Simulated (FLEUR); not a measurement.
## EuSe: parallel and opposed starts

Does EuSe prefer parallel or opposed moments?

Program: FLEUR MaX-R8.1. Level of theory: PBE with U = 6 eV on Eu f; all-electron FLAPW, Dirac cores, scalar-relativistic bands. Results are calculated unless marked as measured.

Most raw output is cut from this account.

**1. Set-up**

Symmetry: Fm-3m, No. 225, cubic system. Conventional cell: a = 6.191 Å, b = 6.191 Å, c = 6.191 Å, α = 90.00°, β = 90.00°, γ = 90.00°. Nearest to Eu lie 6 Se at 3.10 Å. Se has 6 Eu at 3.10 Å nearest. Farther neighbours and most contacts between anions are not listed.

As a file:

```cif
data_structure
_symmetry_space_group_name_H-M 'Fm-3m'
_symmetry_Int_Tables_number 225
_cell_length_a 6.1910
_cell_length_b 6.1910
_cell_length_c 6.1910
_cell_angle_alpha 90.000
_cell_angle_beta 90.000
_cell_angle_gamma 90.000
_cell_volume 237.29
loop_
_atom_site_label
_atom_site_type_symbol
_atom_site_symmetry_multiplicity
_atom_site_Wyckoff_symbol
_atom_site_fract_x
_atom_site_fract_y
_atom_site_fract_z
_atom_site_occupancy
Eu1 Eu 4 a 0.00000 0.00000 0.00000 1
Se1 Se 4 b 0.50000 0.00000 0.00000 1
```

**2. Order 1, typed as ferro +**

The parallel start is the test of whether parallel moments hold. The U counters the self-interaction that shrinks the moments of a localised shell.

The file n_mmp_mat seeds the f occupations with whole cubic orbitals by Hund's first rule, so that the U acts from the first pass. inpgen writes inp.xml from crystal.txt; cutoffs, mixing, functional, smearing and local orbitals are then set in the file. The k list default-1 (kpts.xml, not shown) is a Γ-centred 6×6×6 mesh; where the ranks do not divide the number of points, some are split in two of half the weight.

Input file inp.xml:

```
<?xml version="1.0" encoding="UTF-8" standalone="no"?>
<fleurInput fleurInputVersion="0.39">
   <comment>
      EuSe
   </comment>
   <calculationSetup>
      <cutoffs Kmax="3.6" Gmax="10.8" GmaxXC="10.8" numbands="0"/>
      <scfLoop itmax="120" minDistance="0.0001" maxIterBroyd="15" imix="Anderson" alpha="0.05" precondParam="0.0" spinf="2.0" sdNocoIR="T"/>
      <coreElectrons ctail="T" frcor="F" kcrel="0" coretail_lmax="0"/>
      <xcFunctional name="pbe" relativisticCorrections="F"/>
      <magnetism jspins="2"/>
      <soc l_soc="F" theta="0.0" phi="0.0" spav="F"/>
      <expertModes spex="0" secvar="F"/>
      <geometryOptimization l_f="F" forcealpha="1.0" forcemix="BFGS" epsdisp="0.00001" epsforce="0.00001"/>
      <ldaU l_linMix="F" mixParam="0.05" spinf="1.0"/>
   </calculationSetup>
   <cell>
      <bzIntegration valenceElectrons="33.0" mode="hist" fermiSmearingEnergy="0.00183747">
         <kPointListSelection listName="default-1"/>
         <xi:include xmlns:xi="http://www.w3.org/2001/XInclude" href="kpts.xml"> </xi:include>
      </bzIntegration>
      <xi:include xmlns:xi="http://www.w3.org/2001/XInclude" href="sym.xml"> </xi:include>
      <bulkLattice scale="1.0">
         <bravaisMatrix>
            <row-1>    0.0000000000000000     5.8496472186992996     5.8496472186992996</row-1>
            <row-2>    5.8496472186992996     0.0000000000000000     5.8496472186992996</row-2>
            <row-3>    5.8496472186992996     5.8496472186992996     0.0000000000000000</row-3>
         </bravaisMatrix>
      </bulkLattice>
   </cell>
   <atomSpecies>
      <species name="Europium (7.000" element="Eu" atomicNumber="63">
         <mtSphere radius="2.8" gridPoints="925" logIncrement="0.014"/>
         <atomicCutoffs lmax="10" lnonsphr="8"/>
         <electronConfig flipSpins="F">
            <coreConfig>(1s1/2) (2s1/2) (2p1/2) (2p3/2) (3s1/2) (3p1/2) (3p3/2) (4s1/2) (3d3/2) (3d5/2) (4p1/2) (4p3/2) (4d3/2) (4d5/2)</coreConfig>
            <valenceConfig>(5s1/2) (5p1/2) (5p3/2) (6s1/2) (4f5/2) (4f7/2)</valenceConfig>
            <stateOccupation state="(4f5/2)" spinUp="3.0" spinDown="0.0"/>
            <stateOccupation state="(4f7/2)" spinUp="4.0" spinDown="0.0"/>
         </electronConfig>
         <energyParameters s="6" p="6" d="5" f="4"/>
         <ldaU l="3" U="6.0" J="0.0" l_amf="F"/>
         <lo type="SCLO" l="0" n="5" eDeriv="0"/>
         <lo type="SCLO" l="1" n="5" eDeriv="0"/>
      </species>
      <species name="Selenium (Se)" element="Se" atomicNumber="34">
         <mtSphere radius="2.8" gridPoints="925" logIncrement="0.014"/>
         <atomicCutoffs lmax="10" lnonsphr="8"/>
         <electronConfig flipSpins="F">
            <coreConfig>(1s1/2) (2s1/2) (2p1/2) (2p3/2) (3s1/2) (3p1/2) (3p3/2)</coreConfig>
            <valenceConfig>(4s1/2) (3d3/2) (3d5/2) (4p1/2) (4p3/2)</valenceConfig>
            <stateOccupation state="(4p1/2)" spinUp="0.666667" spinDown="0.666667"/>
            <stateOccupation state="(4p3/2)" spinUp="1.333333" spinDown="1.333333"/>
         </electronConfig>
         <energyParameters s="4" p="4" d="3" f="4"/>
      </species>
   </atomSpecies>
   <atomGroups>
      <atomGroup species="Europium (7.000">
         <relPos label="                   1">.0000000000 .0000000000 .0000000000</relPos>
         <force calculate="T" relaxXYZ="TTT"/>
      </atomGroup>
      <atomGroup species="Selenium (Se)">
         <relPos label="                   2">1.000/2.000 1.000/2.000 1.000/2.000</relPos>
         <force calculate="T" relaxXYZ="TTT"/>
      </atomGroup>
   </atomGroups>
   <output dos="F" band="F" slice="F">
      <bandDOS minEnergy="-.5*Htr" maxEnergy="0.5*Htr" sigma="0.015" storeEVData="T"/>
      <plotting iplot="0" polar="F">
         <plot TwoD="T" vec1="  1.0  0.0  0.0" vec2="  0.0  1.0  0.0" vec3="  0.0  0.0  1.0" zero="  0.0  0.0  0.0" file="plot"/>
      </plotting>
      <moessbauerParams electricFieldGradient="F" isomerShift="F" coreHyperfine="F" valenceHyperfine="F"/>
   </output>
</fleurInput>
```

Input file crystal.txt:

```
EuSe
&input film=F cartesian=F /
0.00000000000  3.09550000000  3.09550000000
3.09550000000  0.00000000000  3.09550000000
3.09550000000  3.09550000000  0.00000000000
1.8897261246
1.0 1.0 1.0

2
63 0.00000000000  0.00000000000  0.00000000000 : 7.000
34 0.50000000000  0.50000000000  0.50000000000

&kpt div1=6 div2=6 div3=6 gamma=T /
```

Run with:

```console
OMP_NUM_THREADS=1 inpgen -f crystal.txt > inpgen.log  # inp.xml is then edited as shown
OMP_NUM_THREADS=1 mpirun -n 4 fleur_MPI > fleur.log
```

It took 10 s on 4 MPI ranks of Intel Xeon 6975P-C (Granite Rapids), shared host; peak memory 0.25 GiB; 40 s of CPU time.

Numbers from this step:

| Property | Result |
| --- | --- |
| free energy | -361444.8593 eV |
| program's band gap on this mesh (in a metal only a level spacing) | 1.587 eV |
| magnetization | 7 μB |
| final state | ferromagnetic, with opposed induced moments |
| largest moment | 6.962 μB |

After 16 cycles the largest moment stands at 6.96 μB.

**3. Order 2, typed as antiferro q=(0,0,1/2) +-**

Reversing part of the moments tests the sign of the couplings between them.

This order needs a doubled cell of 4 atoms. The mesh is halved along the doubled vector, so that both cells sample the same points. The k list default-1 (kpts.xml, not shown) is a Γ-centred 6×6×3 mesh.

Changes to inp.xml since step 2:

```diff
@@ -17,3 +17,3 @@
    <cell>
-      <bzIntegration valenceElectrons="33.0" mode="hist" fermiSmearingEnergy="0.00183747">
+      <bzIntegration valenceElectrons="66.0" mode="hist" fermiSmearingEnergy="0.00183747">
          <kPointListSelection listName="default-1"/>
@@ -26,3 +26,3 @@
             <row-2>    5.8496472186992996     0.0000000000000000     5.8496472186992996</row-2>
-            <row-3>    5.8496472186992996     5.8496472186992996     0.0000000000000000</row-3>
+            <row-3>   11.6992944373985992    11.6992944373985992     0.0000000000000000</row-3>
          </bravaisMatrix>
@@ -39,2 +39,16 @@
             <stateOccupation state="(4f7/2)" spinUp="4.0" spinDown="0.0"/>
+         </electronConfig>
+         <energyParameters s="6" p="6" d="5" f="4"/>
+         <ldaU l="3" U="6.0" J="0.0" l_amf="F"/>
+         <lo type="SCLO" l="0" n="5" eDeriv="0"/>
+         <lo type="SCLO" l="1" n="5" eDeriv="0"/>
+      </species>
+      <species name="Europium (-7.000" element="Eu" atomicNumber="63">
+         <mtSphere radius="2.8" gridPoints="925" logIncrement="0.014"/>
+         <atomicCutoffs lmax="10" lnonsphr="8"/>
+         <electronConfig flipSpins="F">
+            <coreConfig>(1s1/2) (2s1/2) (2p1/2) (2p3/2) (3s1/2) (3p1/2) (3p3/2) (4s1/2) (3d3/2) (3d5/2) (4p1/2) (4p3/2) (4d3/2) (4d5/2)</coreConfig>
+            <valenceConfig>(5s1/2) (5p1/2) (5p3/2) (6s1/2) (4f5/2) (4f7/2)</valenceConfig>
+            <stateOccupation state="(4f5/2)" spinUp="0.0" spinDown="3.0"/>
+            <stateOccupation state="(4f7/2)" spinUp="0.0" spinDown="4.0"/>
          </electronConfig>
@@ -62,4 +76,9 @@
       </atomGroup>
+      <atomGroup species="Europium (-7.000">
+         <relPos label="                   2">.0000000000 .0000000000 1.000/2.000</relPos>
+         <force calculate="T" relaxXYZ="TTT"/>
+      </atomGroup>
       <atomGroup species="Selenium (Se)">
-         <relPos label="                   2">1.000/2.000 1.000/2.000 1.000/2.000</relPos>
+         <relPos label="                   3">1.000/2.000 1.000/2.000 1.000/4.000</relPos>
+         <relPos label="                   4">1.000/2.000 1.000/2.000 -1.000/4.000</relPos>
          <force calculate="T" relaxXYZ="TTT"/>
```

Input file crystal.txt:

```
EuSe
&input film=F cartesian=F /
0.00000000000  3.09550000000  3.09550000000
3.09550000000  0.00000000000  3.09550000000
6.19100000000  6.19100000000  0.00000000000
1.8897261246
1.0 1.0 1.0

4
63 0.00000000000  0.00000000000  0.00000000000 : 7.000
63 0.00000000000  0.00000000000  0.50000000000 : -7.000
34 0.50000000000  0.50000000000  0.25000000000
34 0.50000000000  0.50000000000  0.75000000000

&kpt div1=6 div2=6 div3=3 gamma=T /
```

Elapsed: 44 s, on 4 MPI ranks; peak memory 0.53 GiB; 2.9 min of CPU time.

Spin moment in the muffin-tin sphere by atom:

| atom | spin moment in the muffin-tin sphere (μB) |
| --- | --- |
| Eu1 | 6.97 |
| Eu2 | -6.97 |
| Se3 | 0.00 |
| Se4 | 0.00 |

Numbers from this step:

| Item | Value |
| --- | --- |
| free energy | -722889.7215 eV |
| program's band gap on this mesh (in a metal only a level spacing) | 2.077 eV |
| magnetization | 0 μB |
| final state | antiferromagnetic |

It lies 1.48 meV a seeded atom under the first start, and its largest moment is 6.97 μB against 6.96 μB.

**4. Start 3: antiferro q=(0,1/2,1/2) +-**

This order needs a doubled cell of 4 atoms. The mesh is halved along the doubled vector, so that both cells sample the same points. The k list default-1 (kpts.xml, not shown) is a Γ-centred 6×3×6 mesh.

Changes to inp.xml since step 3:

```diff
@@ -25,4 +25,4 @@
             <row-1>    0.0000000000000000     5.8496472186992996     5.8496472186992996</row-1>
-            <row-2>    5.8496472186992996     0.0000000000000000     5.8496472186992996</row-2>
-            <row-3>   11.6992944373985992    11.6992944373985992     0.0000000000000000</row-3>
+            <row-2>   11.6992944373985992     0.0000000000000000    11.6992944373985992</row-2>
+            <row-3>   11.6992944373985992     5.8496472186992996     5.8496472186992996</row-3>
          </bravaisMatrix>
@@ -77,3 +77,3 @@
       <atomGroup species="Europium (-7.000">
-         <relPos label="                   2">.0000000000 .0000000000 1.000/2.000</relPos>
+         <relPos label="                   2">.0000000000 1.000/2.000 .0000000000</relPos>
          <force calculate="T" relaxXYZ="TTT"/>
@@ -81,4 +81,7 @@
       <atomGroup species="Selenium (Se)">
-         <relPos label="                   3">1.000/2.000 1.000/2.000 1.000/4.000</relPos>
-         <relPos label="                   4">1.000/2.000 1.000/2.000 -1.000/4.000</relPos>
+         <relPos label="                   3">1.000/2.000 .0000000000 1.000/2.000</relPos>
+         <force calculate="T" relaxXYZ="TTT"/>
+      </atomGroup>
+      <atomGroup species="Selenium (Se)">
+         <relPos label="                   4">1.000/2.000 1.000/2.000 1.000/2.000</relPos>
          <force calculate="T" relaxXYZ="TTT"/>
```

Input file crystal.txt:

```
EuSe
&input film=F cartesian=F /
0.00000000000  3.09550000000  3.09550000000
6.19100000000  0.00000000000  6.19100000000
6.19100000000  3.09550000000  3.09550000000
1.8897261246
1.0 1.0 1.0

4
63 0.00000000000  0.00000000000  0.00000000000 : 7.000
63 0.00000000000  0.50000000000  0.00000000000 : -7.000
34 0.50000000000  0.00000000000  0.50000000000
34 0.50000000000  0.50000000000  0.50000000000

&kpt div1=6 div2=3 div3=6 gamma=T /
```

It took 52 s on 4 MPI ranks; peak memory 0.53 GiB.

Spin moment in the muffin-tin sphere by atom:

| atom | spin moment in the muffin-tin sphere (μB) |
| --- | --- |
| Eu1 | 6.96 |
| Eu2 | -6.96 |
| Se3 | 0.02 |
| Se4 | -0.02 |

This step gave:

- free energy: -722889.7145 eV
- program's band gap on this mesh (in a metal only a level spacing): 2.003 eV
- magnetization: 0 μB
- final state: antiferromagnetic

It lies 2.02 meV a seeded atom over the first start, and its largest moment is 6.96 μB against 6.96 μB.

**5. Order 4, typed as no spin polarisation**

A spinless run shows what the cell costs with no moments; under a U that can hold a penalty on part-filled orbitals beside the lost exchange.

The k list default-1 (kpts.xml, not shown) is a Γ-centred 6×6×6 mesh.

Input file inp.xml:

```
<?xml version="1.0" encoding="UTF-8" standalone="no"?>
<fleurInput fleurInputVersion="0.39">
   <comment>
      EuSe
   </comment>
   <calculationSetup>
      <cutoffs Kmax="3.6" Gmax="10.8" GmaxXC="10.8" numbands="0"/>
      <scfLoop itmax="120" minDistance="0.0001" maxIterBroyd="15" imix="Anderson" alpha="0.05" precondParam="0.0" spinf="2.0" sdNocoIR="T"/>
      <coreElectrons ctail="T" frcor="F" kcrel="0" coretail_lmax="0"/>
      <xcFunctional name="pbe" relativisticCorrections="F"/>
      <magnetism jspins="1"/>
      <soc l_soc="F" theta="0.0" phi="0.0" spav="F"/>
      <expertModes spex="0" secvar="F"/>
      <geometryOptimization l_f="F" forcealpha="1.0" forcemix="BFGS" epsdisp="0.00001" epsforce="0.00001"/>
      <ldaU l_linMix="F" mixParam="0.05" spinf="1.0"/>
   </calculationSetup>
   <cell>
      <bzIntegration valenceElectrons="33.0" mode="hist" fermiSmearingEnergy="0.00183747">
         <kPointListSelection listName="default-1"/>
         <xi:include xmlns:xi="http://www.w3.org/2001/XInclude" href="kpts.xml"> </xi:include>
      </bzIntegration>
      <xi:include xmlns:xi="http://www.w3.org/2001/XInclude" href="sym.xml"> </xi:include>
      <bulkLattice scale="1.0">
         <bravaisMatrix>
            <row-1>    0.0000000000000000     5.8496472186992996     5.8496472186992996</row-1>
            <row-2>    5.8496472186992996     0.0000000000000000     5.8496472186992996</row-2>
            <row-3>    5.8496472186992996     5.8496472186992996     0.0000000000000000</row-3>
         </bravaisMatrix>
      </bulkLattice>
   </cell>
   <atomSpecies>
      <species name="Europium (Eu)" element="Eu" atomicNumber="63">
         <mtSphere radius="2.8" gridPoints="925" logIncrement="0.014"/>
         <atomicCutoffs lmax="10" lnonsphr="8"/>
         <electronConfig flipSpins="F">
            <coreConfig>(1s1/2) (2s1/2) (2p1/2) (2p3/2) (3s1/2) (3p1/2) (3p3/2) (4s1/2) (3d3/2) (3d5/2) (4p1/2) (4p3/2) (4d3/2) (4d5/2)</coreConfig>
            <valenceConfig>(5s1/2) (5p1/2) (5p3/2) (6s1/2) (4f5/2) (4f7/2)</valenceConfig>
            <stateOccupation state="(4f5/2)" spinUp="1.500000" spinDown="1.500000"/>
            <stateOccupation state="(4f7/2)" spinUp="2.000000" spinDown="2.000000"/>
         </electronConfig>
         <energyParameters s="6" p="6" d="5" f="4"/>
         <ldaU l="3" U="6.0" J="0.0" l_amf="F"/>
         <lo type="SCLO" l="0" n="5" eDeriv="0"/>
         <lo type="SCLO" l="1" n="5" eDeriv="0"/>
      </species>
      <species name="Selenium (Se)" element="Se" atomicNumber="34">
         <mtSphere radius="2.8" gridPoints="925" logIncrement="0.014"/>
         <atomicCutoffs lmax="10" lnonsphr="8"/>
         <electronConfig flipSpins="F">
            <coreConfig>(1s1/2) (2s1/2) (2p1/2) (2p3/2) (3s1/2) (3p1/2) (3p3/2)</coreConfig>
            <valenceConfig>(4s1/2) (3d3/2) (3d5/2) (4p1/2) (4p3/2)</valenceConfig>
            <stateOccupation state="(4p1/2)" spinUp="0.666667" spinDown="0.666667"/>
            <stateOccupation state="(4p3/2)" spinUp="1.333333" spinDown="1.333333"/>
         </electronConfig>
         <energyParameters s="4" p="4" d="3" f="4"/>
      </species>
   </atomSpecies>
   <atomGroups>
      <atomGroup species="Europium (Eu)">
         <relPos label="                   1">.0000000000 .0000000000 .0000000000</relPos>
         <force calculate="T" relaxXYZ="TTT"/>
      </atomGroup>
      <atomGroup species="Selenium (Se)">
         <relPos label="                   2">1.000/2.000 1.000/2.000 1.000/2.000</relPos>
         <force calculate="T" relaxXYZ="TTT"/>
      </atomGroup>
   </atomGroups>
   <output dos="F" band="F" slice="F">
      <bandDOS minEnergy="-.5*Htr" maxEnergy="0.5*Htr" sigma="0.015" storeEVData="T"/>
      <plotting iplot="0" polar="F">
         <plot TwoD="T" vec1="  1.0  0.0  0.0" vec2="  0.0  1.0  0.0" vec3="  0.0  0.0  1.0" zero="  0.0  0.0  0.0" file="plot"/>
      </plotting>
      <moessbauerParams electricFieldGradient="F" isomerShift="F" coreHyperfine="F" valenceHyperfine="F"/>
   </output>
</fleurInput>
```

Input file crystal.txt:

```
EuSe
&input film=F cartesian=F /
0.00000000000  3.09550000000  3.09550000000
3.09550000000  0.00000000000  3.09550000000
3.09550000000  3.09550000000  0.00000000000
1.8897261246
1.0 1.0 1.0

2
63 0.00000000000  0.00000000000  0.00000000000
34 0.50000000000  0.50000000000  0.50000000000

&kpt div1=6 div2=6 div3=6 gamma=T /
```

Run time: 14 s. Hardware: 4 MPI ranks; peak memory 0.26 GiB.

This step gave:

| Quantity | Value |
| --- | --- |
| free energy | -361435.8219 eV |
| program's band gap on this mesh (in a metal only a level spacing) | 0.01141 eV |
| final state | non-magnetic (no spin polarisation) |

It lies 9037 meV a seeded atom over the first start.

**6. Energies of the orders**

Free energies are divided by the number of seeded atoms, so that cells of unlike size compare. Wavevectors q in the names are fractions of the primitive cell's reciprocal vectors.

Orders:

| start | final state | typed order kept | energy over the lowest (meV a seeded atom) | largest sphere moment (μB) | net moment (μB a primitive cell) | mesh matched | CPU time (s) |
| --- | --- | --- | --- | --- | --- | --- | --- |
| ferro + | ferromagnetic, with opposed induced moments | yes | 1.483 | 6.962 | 7 | yes | 39.62 |
| antiferro q=(0,0,1/2) +- | antiferromagnetic | yes | 0 | 6.97 | 0 | yes | 173.3 |
| antiferro q=(0,1/2,1/2) +- | antiferromagnetic | yes | 3.505 | 6.961 | 0 | yes | 208 |
| no spin polarisation | non-magnetic | - | 9039 | 0 | 0 | yes | 56.86 |

**7. Summary of results**

```yaml
lowest_state_found: antiferromagnetic (typed antiferro q=(0,0,1/2) +-)
largest_site_spin_moment: 6.97 μB
next_finished_state: ferromagnetic, with opposed induced moments, 1.48 meV a seeded atom higher
spinless_run_over_the_lowest_under_a_u_no_clean_measure_of_the_moments: 9039 meV a seeded atom
```

**Reading.** The lowest state found is antiferromagnetic, reached from the start antiferro q=(0,0,1/2) +-, with moments up to 6.97 μB. The two lowest states lie so close that the mesh, the functional or spin–orbit coupling could swap them. Under a U a spinless run can be left with part-filled orbitals, which the U penalises, or fall into a low-spin state, so its energy is no clean measure of what the moments gain. Only 4 starts were tried; other patterns of signs, canted and longer-period orders were not. The f shell is half filled, so the spin-only picture is fair.

[Logs and program files are shortened in this print: banners, set-up blocks, solver, clock and traceback lines can be left out without a mark of their own.]

[Logs are printed without paths, hosts, clocks, repeated set-up lines and the standing remarks that a program may print on its own settings, such as how far it seeks lower states.]

[Hosts, paths, dates, database ids (printed as entryN), source tags and the programs' standing remarks are cut or masked in the printed files.]

[Where a cell is said to come from a database of computed structures, the database is the Materials Project.]
